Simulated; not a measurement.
# AlN (F-43m): V_N-Sb_Al, q = −1, part 2 of 2

Aim: the structure, spin and electronic states of V_N-Sb_Al in AlN (F-43m) with charge −1. The model is a cell of 54 host atoms with 1 site emptied and Sb put on another atom's site.

Plane-wave PAW DFT, r2SCAN; relaxation and single points of a defect supercell at fixed charge in a uniform background.

So far: Starting point; Geometry, r2SCAN.

## 3. Single point on the relaxed structure

Level of this step: plane-wave PAW DFT, r2SCAN; single point of a charged defect supercell on the structure relaxed with r2SCAN; PAW set soft_1.

The relaxed structure is kept and the sampling changed to a 2×2×2 shifted mesh. This run also reports how far each state near the gap is spread, and the spin density at the nuclei.

The sampling is now a 2×2×2 shifted mesh.

Input file qm1_M2.point/input.yaml:

```yaml
crystal:
  checkpoint: "../qm1_M2.relax.run"
  host: checkpoint
total_charge: -1
basis:
  ecutwfc: 500
  xc_grid: 2
hamiltonian:
  xc: r2scan
  pseudopotentials: { kind: paw, paw: { folder: soft_1 } }
kpoints:
  mp_grid: { grid: [2, 2, 2], shift: [0.5, 0.5, 0.5] }
magnetization:
  spin_polarized: true
  initial_magnetization: 2
  spin_locking: { lock_magnetization: hard }
scf:
  occupations: { method: fermi_dirac, width: 0.01 }
  max_iter: 60
output:
  forces: true
  eigenvalues: true
  charged_corrections:
    epsilon: 4.64
    static_epsilon: 8.51
    defect_position: [0.375, 0.375, 0.541667]
  eigenstates: { localisation: true }
  populations: true
  efg: {}
  band_densities: [{ bands: [v1, v1] }, { bands: [c1, c1] }]
  write_density: true
  write_potential: true
  volumetric_format: npy
checkpoint:
  read: "../qm1_M2.relax.run"
  write: "../qm1_M2.point.run"
  compress: false
  write_wavefunctions: false
  write_every: 100000
```

Command:

```bash
$ dft run input.yaml --threads 4 --pin off --max-ram 7536MiB --backend cpu --events-out ev --progress --plain --runs-dir out
```

Numbers of over 12 decimals in the logs are rounded to 6 here.

The program printed:

```text
[...]
crystal.checkpoint: the structure is that of <dir>, a `relax` run, at its step 13: its result, under r2scan at a charge of -1 e; 53 atoms read, 0 with a starting moment; crystal.structure_sha256 for this input is
Sb: output.efg is read without spin–orbit coupling, which moves field gradients at and beside such atoms by some per cent and up to a factor of two; PAW files take it under magnetization.noncollinear and magnetization.spin_orbit
[...]
Crystal: 53 atoms, lattice volume = 563.102 Å³
Basis set: ecut = 500 eV, 14331 PW (Γ), exchange–correlation on 144×144×144 points (8 copies of the dense FFT grid, shifted against one another)
Bands: 166, of which v1, the nominal top of the filled ones, is band 112 counted from 1 (111 counted from 0)
Symmetry: 1 space group operations
[...]
k-points: 4 of 8 (time reversal used)
[...]
Stability of the state it starts from, as read at its close in the collinear treatment: not read, because the mixer in use, unlike msr1, does not test its closes by its own steps (another_mixer); its run was given moments
Starting moments: Σ|m| = 2 μB on 53 of 53 sites; this step starts from the density that it was given
[...]
SCF iter  10: F=-30620.982054 eV  HF=-30620.982054 eV  |F-HF|=8.89e-9  |Δ(HF+E_count)|=   1.64e-7  Δρ=1.59e-6 (↑1.59e-6 ↓1.59e-6)  dr2=4.29e-8  dr2_τ=3.63e-10  dr2_m=7.22e-10  M=2.000 μB ∫|m|=2.211 μB  ethr=4.46e-11  ⟨swp⟩=15.5  Hψ=9445  notcnv=0
SCF 1 converged in 10 iterations: F = -30620.982054 eV  dr2 = 4.29e-8
[...]
this state was not tested for a lower state beside it, because the mixer in use, unlike msr1, does not test its closes by its own steps (another_mixer; see scf.mixing.algorithm and scf.lower_state_search)
SCF converged after 10 iterations
Magnetization: 2.0000 μB (113.0000 up, 111.0000 down)
Absolute magnetization: 2.2165 μB (∫|ρ↑−ρ↓|, with the PAW one-centre terms)
[...]
Per-site moments (μB) at R_I (Å): [(-2.2079961245609833e-5, 0.777832), (-0.000214642, 0.776667), (0.00391747, 0.771232), [... 50 left out ...]
Free energy (F): -30620.982054 eV
[...]
Internal energy: -30620.982054 eV  (E = F + TS)
E sigma→0 (E₀):  -30620.982054 eV
Fermi energy:    10.122398 (↑ 10.665716, ↓ 9.936263) eV
[...]
--- Forces (eV/Å), atoms counted from 1 ---
  atom   1  Al     0.05290343     0.04555221     0.04961589
  atom   2  N     -0.02592446    -0.03341142    -0.03360860
  [... 8 atoms left out ...]
  atom  11  Al     0.03601398     0.05284948     0.02586945
  atom  12  N     -0.13372768     0.21388214     0.04968736
  [... 10 atoms left out ...]
  atom  23  Al     0.06122316     0.04238217     0.03819163
  atom  24  N      0.21002796    -0.12334512     0.05207043
  [... 2 atoms left out ...]
  atom  27  Al     0.07828612     0.08538576    -0.01479189
  atom  28  Sb    -0.07412376    -0.05692764    -0.29138551
  atom  29  N     -0.18044820    -0.17483109    -0.09477216
  [... 2 atoms left out ...]
  atom  32  Al    -0.11014307     0.00450892     0.10275713
  [... 11 atoms left out ...]
  atom  44  Al    -0.00591713    -0.10888896     0.09794718
  [... 1 atom left out ...]
  atom  46  Al    -0.04704546     0.10375286     0.12356926
  [... 7 atoms left out ...]
  max |Σ_I F_I| component: 3.12e-2 eV/Å
--- PAW observables at the nuclei: V_zz in 10²¹ V/m², potentials from the cell's mean, atoms counted from 1 ---
  [... 20 lines on atoms farther from the defect left out ...]
  atom  11  Al V_zz =    -0.930437   η = 0.3092   by run symmetry: allowed
            electrostatic potential = -1231.303365 V   contact ρ = 10108.242730 e/Å³   contact ρ_s (e/Å³): all electrons -0.052360, valence -0.050933
  atom  12  N  V_zz =    +2.164089   η = 0.0711   by run symmetry: allowed
[...]
atom  23  Al V_zz =    -0.915637   η = 0.3208   by run symmetry: allowed
[...]
atom  24  N  V_zz =    +2.199968   η = 0.0735   by run symmetry: allowed
[...]
atom  27  Al V_zz =    +2.329910   η = 0.3220   by run symmetry: allowed
[...]
atom  28  Sb V_zz =   -42.071174   η = 0.3032   by run symmetry: allowed
[...]
atom  29  N  V_zz =    -0.213306   η = 0.2618   by run symmetry: allowed
[...]
atom  32  Al V_zz =    +2.566843   η = 0.2047   by run symmetry: allowed
[...]
atom  44  Al V_zz =    +2.543937   η = 0.2127   by run symmetry: allowed
[...]
atom  46  Al V_zz =    -1.727636   η = 0.2604   by run symmetry: allowed
[...]
--- Charged-cell corrections in eV (Makov–Payne, q = -1.000 e, ε = 4.640 of the electrons, 8.510 with the ions) ---
[...]
E_corr1          = +0.542727  (monopole, q²α_M/2εL)
  F Makov-Payne    = n/a  (the rows are of the electrons' constant alone; dft place-levels tells what screens the charge)
[...]
--- Band table (eV; the first three rows and the last of 8) ---
[...]
[... further k-points left out ...]
--- Löwdin populations: 53 sites ---
  site symbol       q [e]    m [muB]
     0     Al      1.8954    -0.0001
     1      N      6.0590    -0.0001
  [... 8 atoms left out ...]
    10     Al      1.9146    -0.0034
    11      N      6.0322     0.2330
  [... 10 atoms left out ...]
    22     Al      1.9147    -0.0035
    23      N      6.0310     0.2348
  [... 2 atoms left out ...]
    26     Al      2.2226     0.0966
    27     Sb     14.3330     0.4251
    28      N      6.0835     0.1211
  [... 2 atoms left out ...]
    31     Al      2.1856     0.2353
  [... 11 atoms left out ...]
    43     Al      2.1868     0.2323
  [... 1 atom left out ...]
    45     Al      1.9100     0.0015
  [... 7 atoms left out ...]
  spilling = 0.008238 (of n_electrons = 224.000000)
--- Band densities, each state counted as filled ---
  window                                       electrons  max residual (eV)  cut levels
  bands: [v1, v1]                    1.000000 + 1.000000             4.2e-4           0
  bands: [c1, c1]                    1.000000 + 1.000000             4.4e-4           0
```

Elapsed: 82 s, on 4 threads of Intel Xeon Platinum 8223CL at 3.00GHz (Skylake/Cascade Lake), shared host; peak memory 3.1 GiB; 5.1 min of CPU time.

In the SCF lines HF is the Harris–Foulkes energy and dr2 the Hartree energy of the density residual, in eV; the loop may stop once dr2 is under the threshold and the program's other checks hold. Hψ counts applications of the Hamiltonian.

Under r2SCAN at a 2×2×2 shifted mesh the largest force component on this structure is 0.29 eV/Å, so it isn't at rest in these settings.

States next to the filling edge at the first k-point, on the run's own zero (eigenstates.tsv). The participation number counts the atoms that a state is spread over, of 53; bands count from 0.

```tsv
spin	band	energy (eV)	occupation	participation	largest share on	share
down	105	6.642	1.00	27.7	N37	0.06
down	106	6.763	1.00	26.0	N29	0.08
down	107	6.782	1.00	29.2	N29	0.06
down	108	7.044	1.00	7.0	N29	0.33
down	109	7.075	1.00	9.5	N12	0.19
down	110	9.638	1.00	9.0	Sb28	0.24
down	111	10.676	0.00	8.6	Sb28	0.27
down	112	11.111	0.00	10.9	Sb28	0.19
down	113	11.994	0.00	44.7	Al32	0.04
down	114	12.123	0.00	46.6	Al3	0.04
down	115	12.139	0.00	47.6	Al27	0.04
up	107	6.739	1.00	29.9	N29	0.06
up	108	6.876	1.00	9.0	N29	0.28
up	109	6.885	1.00	16.9	N12	0.10
up	110	9.279	1.00	8.8	Sb28	0.25
up	111	9.479	1.00	8.7	Sb28	0.25
up	112	10.060	1.00	10.6	Sb28	0.18
up	113	11.875	0.00	37.8	Al32	0.07
up	114	11.966	0.00	41.9	Al27	0.05
up	115	12.081	0.00	46.6	Al27	0.04
up	116	12.472	0.00	45.3	Sb28	0.06
up	117	12.679	0.00	41.6	Al44	0.06
```

Under r2SCAN at the first k-point of a 2×2×2 shifted mesh, the highest filled state is spin up, spread over 11 of 53 atoms, and the lowest empty one, 0.62 eV above it, is spin down, spread over 9 of 53 atoms.

Valence electrons by atom (Löwdin), nearest atoms first, with the excess over far atoms of the same element, which can also hold differences between inequivalent host sites (the log counts sites from 0):

```tsv
atom	distance from the centre (Å)	electrons	excess
Sb28	0.32	14.333	-
Al44	2.42	2.187	0.287
Al32	2.42	2.186	0.286
Al27	2.44	2.223	0.323
N24	2.55	6.031	-0.027
N12	2.56	6.032	-0.025
N29	2.63	6.084	0.026
Al23	3.23	1.915	0.015
```

The largest moments in the atoms' spheres: N24 0.17, N12 0.17, Sb28 0.17, N29 0.09, N16 0.05, N39 0.05 μB.

Contact couplings A = (2/3) μ0 ge μB gN μN ρs / (2S h), for each element's most abundant magnetic isotope:

```tsv
atom	isotope	distance from the centre (Å)	contact spin density (e/Å³)	A (MHz)
Sb28	121Sb	0.32	40.5	3228.7
Al32	27Al	2.42	1.20	103.9
Al44	27Al	2.42	1.18	102.1
N24	14N	2.55	1.09	26.2
N12	14N	2.56	1.08	25.9
Al27	27Al	2.44	0.210	18.2
Al3	27Al	4.98	0.169	14.6
N29	14N	2.63	0.560	13.4
N16	14N	3.27	0.378	9.1
N39	14N	3.26	0.376	9.0
```

Spin density in the ac plane at fractional y = 0.375, through the centre, with atoms of Al and N and Sb within 0.45 Å of it.

Ten even steps from '0' (-0.01 e/Å³) to '9' (0.17 e/Å³), each cell a mean:
```
00000000000100000000000110
00000000001110000000000111
10000000000111000000000112
21110000011111000000000112
21341000013211100000000011
11793000014631000000010001
00473001101331000000000000
00121013321011000000000000
00000023222110000000000000
00000122101221000000000000
00000012101222100000000000
00000011111122210010000000
00000000000013320011000000
11000000000123421012110000
00000000122234531001100000
00000000123344541000000000
00000000012334431000000000
00000000001122221000000000
00000000000011111001000000
00000000012100000011100000
00000000002210000023100000
00000000001110000011110000
00000000001110000000111000
00000000001110000000011100
```
Columns run along a (9.3 Å), rows up along c (9.3 Å). Atoms in or near the plane, at fractional coordinates: Al at (0.00, 0.00), N at (0.08, 0.08), Al at (0.00, 0.33), N at (0.07, 0.41), Al at (0.00, 0.67), N at (0.06, 0.76), Al at (0.33, 0.00), N at (0.41, 0.09), Al at (0.32, 0.34), Sb at (0.36, 0.58), N at (0.42, 0.77), Al at (0.66, 0.00), N at (0.75, 0.09), Al at (0.67, 0.34) and more.

Electrostatic potential energy in the ac plane at fractional y = 0.375, through the centre, with atoms of Al and N and Sb within 0.45 Å of it. With pseudopotentials it is smooth inside the atoms' cores, unlike the true potential.

Values in eV, 13 rows by 16 columns, each cell a mean:
```
  1  -3   9   7  -2   2  -4   7   9   0   0  -3   2  10   4  -1
 -2   2   9  11   9   3  -3   6  11  10   4  -1   5  10  10   6
-10 -19   6  11  11  10 -13 -20   4   6   7 -13 -20   4   7   7
 -3 -10   1   7   1   4   6  -6  -1  -4  -1  -4 -16  -6  -3  -2
  3  -1   9   1 -24 -26 -11   8   8  -2   5  -2   3   9   0   2
 -3  -1   8   6 -18 -30 -29  -8   9   7   0  -3   4  10   9   1
 -3 -10   7   9   4 -13 -22  -9   7   9   8  -7  -9   8   9   9
 -5 -25 -11   1  -2   2   5   7   5  -3  -2  -7 -26  -8  -1  -2
  0  -1   4   0  -1  -1   1  10   7  -4   4  -2   1   4  -3   4
 -3  -2   8   8  -1  -4  -2   8  10   5  -2  -4   0   9   6  -2
  0  -3   8  10   9   4  -7   5  11  10   8  -4   0   9  10   9
 -3 -27 -11   4   1   1 -22 -22   3   1   3 -13 -27  -2   3   2
 -2  -5  -5   0  -2   1  -3  -4   2  -4   2  -3  -5   0  -4   1
```
Columns run along a (9.3 Å; values clipped at the 3rd and 97th percentile), rows up along c (9.3 Å). Atoms in or near the plane, at fractional coordinates: Al at (0.00, 0.00), N at (0.08, 0.08), Al at (0.00, 0.33), N at (0.07, 0.41), Al at (0.00, 0.67), N at (0.06, 0.76), Al at (0.33, 0.00), N at (0.41, 0.09), Al at (0.32, 0.34), Sb at (0.36, 0.58), N at (0.42, 0.77), Al at (0.66, 0.00), N at (0.75, 0.09), Al at (0.67, 0.34) and more.

Valence density in the ac plane at fractional y = 0.375, through the centre, with atoms of Al and N and Sb within 0.45 Å of it. It is the smooth field of the valence electrons, not physical close to the nuclei.

Ten steps, logarithmic in the rise over the least value, from '_' (0 e/Å³) to '@' (11 e/Å³), each cell a mean:
```
__..::::::::..______..::::::::..______..::::::::..__
........____......::::::..____............____......
----::..______..::--==--::..____::------::..____..::
++++==--..______::==++++==::..__::--++++==::..__..--
++****==::..____::==******==::..::==++****==::....--
==****++==::......--++****++--::..--++**##**==::..::
--==++++==::::::::::--==++++==::..::==++****==--....
..::----------==++==::::------::____::--======--..__
__..::::::::==##%%##++--::......______..::::::::..__
..........::==##@@@@%%++::..__..............__......
----::......--++%%@@@@**--::..__..------::..____..::
==++==--....::--++####**--::....::--==++==::..__..::
++****++--::::::--======--::::..::--++****==::....--
==**##**==--::::::::::::::::::..::--++**##**==::..::
--++****++--::....::::....::::....::==++****==--....
..--======--::____..............____::--======--..__
__..::::::::..______....____....______..::::::::..__
..................::::..______......................
----::..______..------::..______::------::..____..::
==++==--::____..--++++++--..____::--++++==::..__..::
==****++--::....--++****++--....::==++****==::....::
==**##**++--....::==**##**==--....--++**##**==::..::
--==****++==::....--++****++--....::==++****==--....
..::======--::____..----==----..____::--====--::..__
```
Columns run along a (9.3 Å), rows up along c (9.3 Å). Atoms in or near the plane, at fractional coordinates: Al at (0.00, 0.00), N at (0.08, 0.08), Al at (0.00, 0.33), N at (0.07, 0.41), Al at (0.00, 0.67), N at (0.06, 0.76), Al at (0.33, 0.00), N at (0.41, 0.09), Al at (0.32, 0.34), Sb at (0.36, 0.58), N at (0.42, 0.77), Al at (0.66, 0.00), N at (0.75, 0.09), Al at (0.67, 0.34) and more.

From the caveats of place-levels on the r2SCAN run of this state at a 2×2×2 shifted mesh, each cut to its opening words:

- charge −1 (2 μB): it parts from the run at its places by a charge that spreads by about 2 Å along one vector (1.3 Å or more is wide), by its potential at epsilon 4.64, taken for [...]
- charge −1 (2 μB): its alignment with the host at atomic sites is doubtful: the mean over the far sites moves by +0.0573 eV from their farther parts to their nearer, more than [...]
- charge −1 (2 μB): its sublattices stand up to 0.0064 Å off the host's, which by the two runs' forces adds about +0.01 eV to its energy against the host's, and moves the band [...]
- charge −1 (2 μB): its displacements don't fall off away from the defect: farther atoms stand 0.02 Å off the host's places
- charge −1 (2 μB): flagged: stability check not made

## 4. Results

```yaml
charge: −1
total_moment: 2.00 μB, locked in the input
energy_over_the_lowest_state_of_this_charge_uncorrected: 0.34 eV
energy_gained_in_the_first_finished_relaxation_of_this_state_as_set_up: 5.71 eV, from the randomly displaced start
largest_displacement_from_the_ideal_sites: 0.64 Å
atoms_nearest_to_the_centre: Sb 0.32, Al 2.42, Al 2.42, Al 2.44, N 2.55, N 2.56 Å
correction_by_place_levels_image_charge_and_alignment_r2scan: 0.00 eV
highest_filled_state_at_the_first_k_point: spin up, spread over 11 of 53 atoms
lowest_empty_state_at_the_first_k_point: 0.62 eV above it, spin down, spread over 9 of 53 atoms
```

**Reading.** At charge −1 the cell relaxes by 5.71 eV from its start (a figure that depends in part on that start) in its first finished relaxation; after the last one (r2SCAN) atoms stand up to 0.64 Å from the ideal sites; at the first k-point the highest filled state is spread over 11 of 53 atoms and the lowest empty one lies 0.62 eV above it. place-levels (r2SCAN) holds charge −1 at 0 μB (lowest) and 2 μB (0.34 eV over the lowest), and puts (0/−1) at 3.17 eV above the valence top, with a gap of 3.92 eV. Another run of this charge, with another spin or start, lies 0.34 eV lower under r2SCAN at a 2×2×2 shifted mesh, so this is not the ground state. The energy fell by 5.714 eV from the randomly displaced start; against the sites as typed, Sb28 ends farthest off, by 0.64 Å, once the mean shift is taken out. Limits: r2SCAN makes the gap too small and tends to spread out bound carriers; spin–orbit coupling, which can matter with heavy atoms, is left out; force components of up to 0.29 eV/Å remain in a run at the final settings.

[Logs are printed without paths, hosts, clocks, repeated set-up lines and the standing remarks that a program may print on its own settings, such as how far it seeks lower states.]

[Hosts, paths, dates, database ids (printed as entryN), source tags and the programs' standing remarks are cut or masked in the printed files.]

[A defect's name tells the site on which it was built; relaxed atoms can leave that site.]

[For some hosts the program warned that the k-mesh of the response run may be too coarse for force constants and the static dielectric constant; such warnings are not shown here.]
